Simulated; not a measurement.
**GaP (F-43m): the host for defect calculations**

Aim: the runs on the perfect crystal GaP (F-43m) that a defect calculation needs first.

Method: plane-wave PAW DFT, r2SCAN; relaxation of the host's cell and atoms; PAW set soft_1, in the first sound run; inputs show where later runs differ.

### Step 1. Set-up

The structure is cubic, space group F-43m (No. 216). Conventional cell: a = 5.452 Å, b = 5.452 Å, c = 5.452 Å, α = 90.00°, β = 90.00°, γ = 90.00°. Nearest to Ga lie 4 P at 2.36 Å. Nearest to P lie 4 Ga at 2.36 Å. Farther neighbours are not listed.

### Step 2. Host cell relaxation

Cell and atoms are relaxed together, until forces and stress fall under their thresholds.

Contents of cell/input.yaml:

```yaml
crystal:
  lattice:
    - [0.0, 2.7258125, 2.7258125]
    - [2.7258125, 0.0, 2.7258125]
    - [2.7258125, 2.7258125, 0.0]
  atoms:
    - { symbol: Ga, position: [0.0, 0.0, 0.0] }
    - { symbol: P, position: [0.75, 0.75, 0.75] }
basis:
  ecutwfc: 500
  xc_grid: 2
hamiltonian:
  xc: r2scan
  pseudopotentials: { kind: paw, paw: { folder: soft_1 } }
kpoints:
  mp_grid: { grid: [9, 9, 9] }
scf:
  occupations: { method: fixed }
  max_iter: 100
relax:
  f_tol: 0.005
  max_steps: 60
  cell: {}
output:
  forces: true
  stress: true
checkpoint:
  write: "../cell.run"
  compress: false
  write_wavefunctions: false
  write_every: 100000
```

Run with:

```bash
> dft run input.yaml --threads 32 --pin off --max-ram 84787MiB --backend cuda --events-out ev --progress --plain --runs-dir out --max-vram 78GiB
```

Numbers of over 12 decimals in the logs are rounded to 6 here.

Log:

```text
[... repeated set-up lines and file paths are left out, and long positions are rounded to six places ...]
Engine: dft, aarch64-unknown-linux-gnu
Pseudopotentials: kind: paw
Pseudopotential: Ga, paw, valence charge 13, recommended cutoff 500 eV (meta_gga), soft_1/Ga.paw
Pseudopotential: P, paw, valence charge 5, recommended cutoff 500 eV (meta_gga), soft_1/P.paw
Functional definition: r2SCAN
  parameter k0 = 0.174
  parameter k1 = 0.065
  parameter a1 = 4.9479
  exchange = r2scan_x(k0 = k0, k1 = k1, a1 = a1)
  correlation = r2scan_c
device memory: the entry about to start is reckoned to put 1.1 GiB on a device that reports 144.4 GiB free (of which the cap on the GPU budget leaves the run 78.0 GiB)
GPU FFT provider: cuFFT
GPU libraries: cuBLAS 13.8.1, cuFFT 12.4.0, cuSOLVER 12.3.2
GPU matrix products: emulated (plane waves: as basis.precision tells), large ones in fixed point in workspaces of 1.00 GiB
Crystal: 2 atoms, lattice volume = 40.506 Å³
Basis set: ecut = 500 eV, 965 PW (Γ), exchange–correlation on 60×60×60 points (8 copies of the dense FFT grid, shifted against one another)
Bands: 13, of which v1, the nominal top of the filled ones, is band 9 counted from 1 (8 counted from 0)
Symmetry: 24 space group operations
Space group: F-43m (ITA 216), of the structure as read, at distance tolerance 3.4e-5 Å
k-points: 35 of 729 (time reversal used)
Non-local potential: Ga, projectors of the file, l = 0: 2, l = 1: 2, l = 2: 3, l = 3: 1
Non-local potential: P, projectors of the file, l = 0: 2, l = 1: 2, l = 2: 1
PAW form: soft (Blöchl's): semilocal exchange-correlation on the pseudo side does not see the compensation charge
PAW frozen core: Ga, regenerated for the run's functional (the file was generated under x = pbe(κ = 0.804, μ = 0.219515), c = pbe(β = 0.066725))
PAW frozen core: P, regenerated for the run's functional (the file was generated under x = pbe(κ = 0.804, μ = 0.219515), c = pbe(β = 0.066725))
PAW one-centre angular grid: Ga, 590 points (default); XC on 160 Gauss nodes
PAW one-centre angular grid: P, 302 points (default); XC on 160 Gauss nodes
Initial density: superposition of atomic densities (chi_scale 0.1, normalization cell, long waves kept (reshape's long-wave potential 0.00 eV rms))
Initial wavefunctions: pseudopotential atomic-orbital guess
GPU buffer pool allocated for 27000 grid points (all kernels)
GPU transforms: local potential and band sums: pruned to the plane-wave sphere, on 30×30×30
Functional: x = r2scan, c = r2scan; τ floored in thin density (d = 2e-4 eV/Å³)
SCF iter   1: F=—  HF=-4550.487017 eV  |Δ(HF+E_count)|=         —  Δρ=5.00e-2  dr2=6.68e-1  dr2_τ=1.70e-2  Hψ=2442
preconditioner: auto → none  [insulator: Δε(μ)=2.106 eV  Ē_g=16.230 eV  n_scr=14 (ndim 8)  ℏωp=24.8 eV  f_vac=0.000  ε∞_Penn≈3.3]
SCF iter   2: F=—  HF=-4550.468017 eV  |Δ(HF+E_count)|=   1.90e-2  Δρ=2.32e-2  dr2=1.07e-1  dr2_τ=8.48e-4  Hψ=844
SCF iter   3: F=—  HF=-4550.491845 eV  |Δ(HF+E_count)|=   2.38e-2  Δρ=5.32e-3  dr2=8.04e-3  dr2_τ=4.21e-4  Hψ=537
SCF iter   4: F=—  HF=-4550.491161 eV  |Δ(HF+E_count)|=   6.84e-4  Δρ=8.18e-4  dr2=1.40e-4  dr2_τ=1.82e-6  Hψ=659
SCF iter   5: F=—  HF=-4550.491098 eV  |Δ(HF+E_count)|=   6.26e-5  Δρ=1.88e-4  dr2=1.48e-5  dr2_τ=2.49e-7  Hψ=846
SCF iter   6: F=—  HF=-4550.491118 eV  |Δ(HF+E_count)|=   2.00e-5  Δρ=7.10e-5  dr2=2.52e-6  dr2_τ=1.21e-8  Hψ=763
SCF iter   7: F=-4550.491117 eV  HF=-4550.491117 eV  |Δ(HF+E_count)|=   8.38e-7  Δρ=1.23e-5  dr2=9.19e-8  dr2_τ=3.05e-10  Hψ=2129
SCF 1 converged in 7 iterations: F = -4550.491117 eV  dr2 = 9.19e-8
  greatest PAW one-centre occupation: 0.993 electrons in one spin orbital (limit 2), on the Ga atom at site 0 (counted from 0), in its partial waves of l = 2
relax step   1: F+E_penalty+E_count = -4550.49111727 eV  Δ(F+E_penalty+E_count) = +0.000e0 eV  max|allowed force component| = 1.295e-16 eV/Å  Δτ_max = 0.0000 Å  P = +0.006 GPa  Ω = 40.506 Å³  (7 SCF iters, dr2 threshold 1.00e-7 eV, accepted)
Initial density: handed on by an earlier stage of this run
Initial wavefunctions: pseudopotential atomic-orbital guess (no wavefunctions were taken with the density)
iter 1 solved again at ethr=1.41e-6 eV; its pass at ethr=3.10e-3 eV (dr2=2.55e-4 eV) is discarded
SCF iter   1: F=—  HF=-4550.491092 eV  |Δ(HF+E_count)|=         —  Δρ=1.19e-5  dr2=7.43e-8  dr2_τ=3.16e-10  Hψ=3638
eigensolver tolerance schedule: the retry pair's looser diagonalisation over-reported the residual by 3426.52 of it (diagonalisation noise at an unbounded share of the residual, at the tolerance the schedule requests for it); [...]
SCF iter   2: F=—  HF=-4550.491117 eV  |Δ(HF+E_count)|=   2.52e-5  Δρ=8.08e-6  dr2=9.52e-9  dr2_τ=3.52e-10  Hψ=1081
SCF iter   3: F=—  HF=-4550.491117 eV  |Δ(HF+E_count)|=  5.09e-11  Δρ=3.35e-6  dr2=1.77e-9  dr2_τ=4.58e-11  Hψ=649
SCF iter   4: F=—  HF=-4550.491117 eV  |Δ(HF+E_count)|=   2.26e-9  Δρ=1.16e-6  dr2=2.18e-10  dr2_τ=2.80e-12  Hψ=774
SCF iter   5: F=-4550.491117 eV  HF=-4550.491117 eV  |Δ(HF+E_count)|=  8.73e-11  Δρ=1.70e-7  dr2=4.49e-12  dr2_τ=9.94e-14  Hψ=3588
SCF 2 converged in 5 iterations: F = -4550.491117 eV  dr2 = 4.49e-12
relax step   2: F+E_penalty+E_count = -4550.49111736 eV  Δ(F+E_penalty+E_count) = -8.316e-8 eV  max|allowed force component| = 1.295e-16 eV/Å  Δτ_max = 0.0000 Å  P = +0.006 GPa  Ω = 40.506 Å³  stress off target by 6.22e-3 GPa  SCF on the basis re-selected at this cell (its energy is not comparable with the rows above)  (5 SCF iters)
basis re-selected at this cell: Δ(F+E_penalty+E_count) = -8.316e-8 eV, ΔP = +0.000 GPa vs the last step (what re-selecting the basis moved, of the pressure what is left beyond the Pulay correction that the steps carried, after the strain that the cell walked [...]
SCF converged after 5 iterations
Free energy (F): -4550.491117 eV
Harris-Foulkes:  -4550.491117 eV  (|F-HF|=1.82e-12)
Internal energy: -4550.491117 eV  (E = F + TS)
E sigma→0 (E₀):  -4550.491117 eV
Fermi energy:    6.875439 eV
--- Per-component energies (eV) ---
  E_band       = -67.879847
  E_kinetic    = 180.066707
  E_local      = -1678.140361  (includes V_loc(G=0)·N_el)
  E_nonlocal   = -59.009173
  E_hartree    = 1018.548268
  E_xc         = -125.718703
  E_vxc        = -123.117283  (∫ρ·V_xc dr)
  E_paw        = -2573.119914  (= ΣΔE_a)
  E_vpaw       = -430.670609  (= ΣTr[D̂ρ^β])
  E_aug_tail   = 0.000030  (compensation charges beyond the density's cutoff)
  E_vtau       = 5.894370  (kinetic-family band-sum trace: ∫τ·v_τ [+ j·A + Jᵃ·Aᵃ] dr)
  E_ewald      = -1312.374066
  E_core_change = -0.743908  (= ΣΔE_core)
  E_smearing   = -0.000000  (= −TS)
  E_closure    = -0.000000  (closes the sum)
  Σ components = -4550.491117   (vs F -4550.491117, Δ=0.00e0)
--- Forces (eV/Å), atoms counted from 1 ---
  atom   1  Ga     0.00000000    -0.00000000    -0.00000000
  atom   2  P      0.00000000     0.00000000     0.00000000
  max |Σ_I F_I| component: 3.33e-16 eV/Å
--- Stress (GPa, compression-positive) ---
        0.006220       0.000000      -0.000000
        0.000000       0.006220       0.000000
       -0.000000       0.000000       0.006220
  P = ⅓ Tr σ = 0.0062 GPa (0.062 kbar)
--- Band table (eV; the first three rows and the last of 35) ---
  k-point 0: bands = ["-8.0976", "-8.0976", "-8.0976", "-7.9858", [... 5 left out ...] "9.2367", "11.0498", "11.0498", "11.0498"]
  k-point 1: bands = ["-8.1109", "-8.0936", "-8.0936", "-7.9859", [... 5 left out ...] "9.7575", "11.3487", "11.3487", "11.5605"]
  [... further k-points left out ...]
--- Relaxed structure (1 steps of the walk, 1 accepted, 1 SCFs on fresh bases) ---
  F+E_penalty+E_count = -4550.49111736 eV   max|allowed force component| = 1.295e-16 eV/Å   (the final SCF, on the basis selected at the relaxed cell)
  cell:  # Å, volume = 40.5059 Å³
    - [0.0, 2.7258125, 2.7258125]
    - [2.7258125, 0.0, 2.7258125]
    - [2.7258125, 2.7258125, 0.0]
  atoms:
    - { symbol: Ga, position: [0.0, 0.0, 0.0] }
    - { symbol: P, position: [0.75, 0.75, 0.75] }
```

It took 1.7 s on 1 × NVIDIA GB200 with 32 threads of Arm Neoverse V2, shared host; peak memory 1 GiB; 4.7 s of CPU time.

Little changed from the start: no atom moved by 0.005 Å and no cell edge by 0.1 %.

Numbers from this step:

| Quantity | Value |
| --- | --- |
| pressure | 0.006220 GPa |

### Step 3. Dielectric tensors of the host

The response to a uniform electric field gives the electronic dielectric tensor.

This step: plane-wave PAW DFPT, PBEsol; dielectric tensors, Born charges and zone-centre modes of the host; PAW set soft_1.

Contents of eps/input.yaml:

```yaml
crystal:
  lattice:
    - [0.0, 2.7258125, 2.7258125]
    - [2.7258125, 0.0, 2.7258125]
    - [2.7258125, 2.7258125, 0.0]
  atoms:
    - { symbol: Ga, position: [0.0, 0.0, 0.0] }
    - { symbol: P, position: [0.75, 0.75, 0.75] }
basis:
  ecutwfc: 420
hamiltonian:
  xc: pbesol
  pseudopotentials: { kind: paw, paw: { folder: soft_1 }, xc_functional: pbe }
kpoints:
  mp_grid: { grid: [8, 8, 8] }
scf:
  occupations: { method: fixed }
  max_iter: 100
phonons:
  method: dfpt
  dielectric: true
  rigid_motions: translations
```

Log:

```text
[...]
GPU FFT provider: cuFFT
GPU libraries: cuBLAS 13.8.1, cuFFT 12.4.0, cuSOLVER 12.3.2
[...]
Crystal: 2 atoms, lattice volume = 40.506 Å³
Basis set: ecut = 420 eV, 749 PW (Γ), exchange–correlation on 54×54×54 points (8 copies of the dense FFT grid, shifted against one another)
Bands: 13, of which v1, the nominal top of the filled ones, is band 9 counted from 1 (8 counted from 0)
Symmetry: 24 space group operations
k-points: 95 of 512 (irreducible under 4 space group operations, time reversal used)
[...]
GPU buffer pool allocated for 19683 grid points (all kernels)
[...]
SCF iter   1: F=—  HF=-4484.212438 eV  |Δ(HF+E_count)|=         —  Δρ=4.46e-2  dr2=6.19e-1  Hψ=6684
[...]
SCF iter   8: F=-4484.058270 eV  HF=-4484.058270 eV  |Δ(HF+E_count)|=   2.79e-9  Δρ=2.56e-7  dr2=1.70e-11  Hψ=11144
SCF 1 converged in 8 iterations: F = -4484.058270 eV  dr2 = 1.70e-11
[...]
the response reads at least the filled bands of the reference SCF and the lowest empty band at each k-point, and that SCF's band table does not vouch for those bands. The notice of the band table in this run's record says why
DFPT response loops at Γ: preconditioner auto → none (the input reference at scf.mixing.eps_inf says where Resta's filter doesn't serve); β = 0.50; Broyden in place of MSR1
── the response to a field inside a basis, on 10×10×10 k-points: an SCF that follows is theirs, and a resumed run solves both again ──
Bands: 10, of which v1, the nominal top of the filled ones, is band 9 counted from 1 (8 counted from 0)
k-points: 110
[...]
Eigensolver: Dense (110 Hₖ)
SCF iter   1: F=—  HF=-4484.060196 eV  |Δ(HF+E_count)|=         —  Δρ=1.60e-4  dr2=9.31e-6
[...]
SCF iter   4: F=-4484.060193 eV  HF=-4484.060193 eV  |Δ(HF+E_count)|=   6.38e-8  Δρ=7.84e-6  dr2=2.19e-8
SCF 1 converged in 4 iterations: F = -4484.060193 eV  dr2 = 2.19e-8
[...]
WARN: field response: ε∞ stands inside a basis, on 10×10×10 points; [...]
SCF converged after 8 iterations
Free energy (F): -4484.058270 eV
[...]
Internal energy: -4484.058270 eV  (E = F + TS)
E sigma→0 (E₀):  -4484.058270 eV
Fermi energy:    6.973867 eV
[...]
--- Band table (eV; the first three rows and the last of 95) ---
[...]
[... further k-points left out ...]
--- Phonons (Γ-DFPT): 2 representative perturbations + reference, on 95 of 512 k-points (Σ response iterations 12) ---
  k mesh reduced under 4 symmetry operations, with k and −k counted as one. Each operation leaves every solved perturbation unchanged. A smaller set is not considered because the run solves the response to a homogeneous field
  ASR residual: 2.452e-4 → 0.000e0 eV/Å²; symmetrization residual: 9.352e-7 eV/Å²
  ASR residual per site (eV/Å²): 2.45e-4 9.22e-5
  Γ frequencies (cm⁻¹): 0.00 0.00 0.00 354.06 354.06 354.06
  ε∞ (high-frequency dielectric tensor):
       10.681431     0.000000    -0.000000
        0.000000    10.681431     0.000000
       -0.000000     0.000000    10.681431
  ε⁰ (static dielectric tensor: ions relaxed, cell fixed):
       12.715333     0.000000     0.000000
        0.000000    12.715333     0.000000
        0.000000     0.000000    12.715333
  ε⁰ − ε∞ (ionic part):
        2.033902    -0.000000     0.000000
       -0.000000     2.033902    -0.000000
        0.000000    -0.000000     2.033902
  softest optical mode at Γ: 354.06 cm⁻¹; the repairs (sum rule, projections) moved no ω² at Γ by more than (1.00 cm⁻¹)²
  Born effective charges Z* (e; rows j = field, columns β = displacement):
    site 0:
         2.12159   -0.00000    0.00000
         0.00000    2.12159    0.00000
         0.00000    0.00000    2.12159
    site 1:
        -2.12159    0.00000   -0.00000
        -0.00000   -2.12159   -0.00000
        -0.00000   -0.00000   -2.12159
  Z* charge neutrality: 1.565e-4 e pre-enforcement
  solved inside a basis spanned on kpoints, on 10×10×10 k-points transformed towards the longest dipole: ε∞ is read to err by 2.9e-2, Z* by 1.4e-2 e (field_mesh: kpoints solves on kpoints); Z* is corrected for what the basis lacks
  optical modes at Γ without the LO–TO term, one row a degenerate level:
      ω (cm⁻¹)  modes    IR ((D/Å)²/amu)
        354.06      3            14.5262
  optical modes at Γ + LO–TO along q̂ = [1.0000, 0.0000, 0.0000]:
      ω (cm⁻¹)  modes    IR ((D/Å)²/amu)
        354.06      2             9.6842
        386.30      1             4.8421
  optical modes at Γ + LO–TO along q̂ = [0.0000, 1.0000, 0.0000]:
      ω (cm⁻¹)  modes    IR ((D/Å)²/amu)
        354.06      2             9.6842
        386.30      1             4.8421
  optical modes at Γ + LO–TO along q̂ = [0.0000, 0.0000, 1.0000]:
      ω (cm⁻¹)  modes    IR ((D/Å)²/amu)
        354.06      2             9.6842
        386.30      1             4.8421
```

It took 7.8 s on 1 × NVIDIA GB200 with 32 threads; peak memory 1.3 GiB.

Reading the cycles: dr2 is the Hartree energy of the density residual (eV), the measure of convergence; HF is the Harris–Foulkes estimate of the energy, which meets the free energy F at convergence.

Electronic dielectric tensor:

```
10.68  0.00  0.00
 0.00 10.68  0.00
 0.00  0.00 10.68
```

Static dielectric tensor:

```
12.72  0.00  0.00
 0.00 12.72  0.00
 0.00  0.00 12.72
```

The electronic dielectric tensor is isotropic, 10.68. The static dielectric tensor is isotropic, 12.72.

### Step 4. Host on a dense mesh

This step: plane-wave PAW DFT, r2SCAN; single point of the defect-free host, a test of the k-point sampling; PAW set soft_1.

Contents of dense/input.yaml:

```yaml
crystal:
  lattice:
    - [0.0, 2.7258125, 2.7258125]
    - [2.7258125, 0.0, 2.7258125]
    - [2.7258125, 2.7258125, 0.0]
  atoms:
    - { symbol: Ga, position: [0.0, 0.0, 0.0] }
    - { symbol: P, position: [0.75, 0.75, 0.75] }
basis:
  ecutwfc: 500
  xc_grid: 2
hamiltonian:
  xc: r2scan
  pseudopotentials: { kind: paw, paw: { folder: soft_1 } }
kpoints:
  mp_grid: { grid: [9, 9, 9] }
scf:
  occupations: { method: fermi_dirac, width: 0.01 }
  max_iter: 100
  lower_state_search: "off"
checkpoint:
  write: "../dense.run"
  compress: false
  write_wavefunctions: false
  write_every: 100000
```

Log:

```text
[...]
GPU FFT provider: cuFFT
GPU libraries: cuBLAS 13.8.1, cuFFT 12.4.0, cuSOLVER 12.3.2
[...]
Crystal: 2 atoms, lattice volume = 40.506 Å³
Basis set: ecut = 500 eV, 965 PW (Γ), exchange–correlation on 60×60×60 points (8 copies of the dense FFT grid, shifted against one another)
Bands: 13, of which v1, the nominal top of the filled ones, is band 9 counted from 1 (8 counted from 0)
Symmetry: 24 space group operations
[...]
k-points: 35 of 729 (time reversal used)
[...]
GPU buffer pool allocated for 27000 grid points (all kernels)
[...]
SCF iter   1: F=-4550.404312 eV  HF=-4550.486929 eV  |Δ(HF+E_count)|=         —  Δρ=5.00e-2  dr2=6.68e-1  dr2_τ=1.70e-2  Hψ=3359
[...]
SCF iter   8: F=-4550.491117 eV  HF=-4550.491117 eV  |Δ(HF+E_count)|=   4.21e-8  Δρ=1.35e-6  dr2=1.19e-9  dr2_τ=5.69e-12  Hψ=1060
SCF 1 converged in 8 iterations: F = -4550.491117 eV  dr2 = 1.19e-9
[...]
SCF converged after 8 iterations
Free energy (F): -4550.491117 eV
[...]
Internal energy: -4550.491117 eV  (E = F + TS)
E sigma→0 (E₀):  -4550.491117 eV
Fermi energy:    7.798732 eV
[...]
```

The job ended after 1.2 s (1 × NVIDIA GB200 with 32 threads; peak memory 1 GiB; 2.1 s of CPU time).

(Part 1 of 2 ends here.)

[Logs are printed without paths, hosts, clocks, repeated set-up lines and the standing remarks that a program may print on its own settings, such as how far it seeks lower states.]

[Hosts, paths, dates, database ids (printed as entryN), source tags and the programs' standing remarks are cut or masked in the printed files.]

[Runs of the host that timed out are not shown.]

[For some hosts the program warned that the k-mesh of the response run may be too coarse for force constants and the static dielectric constant; such warnings are not always shown.]
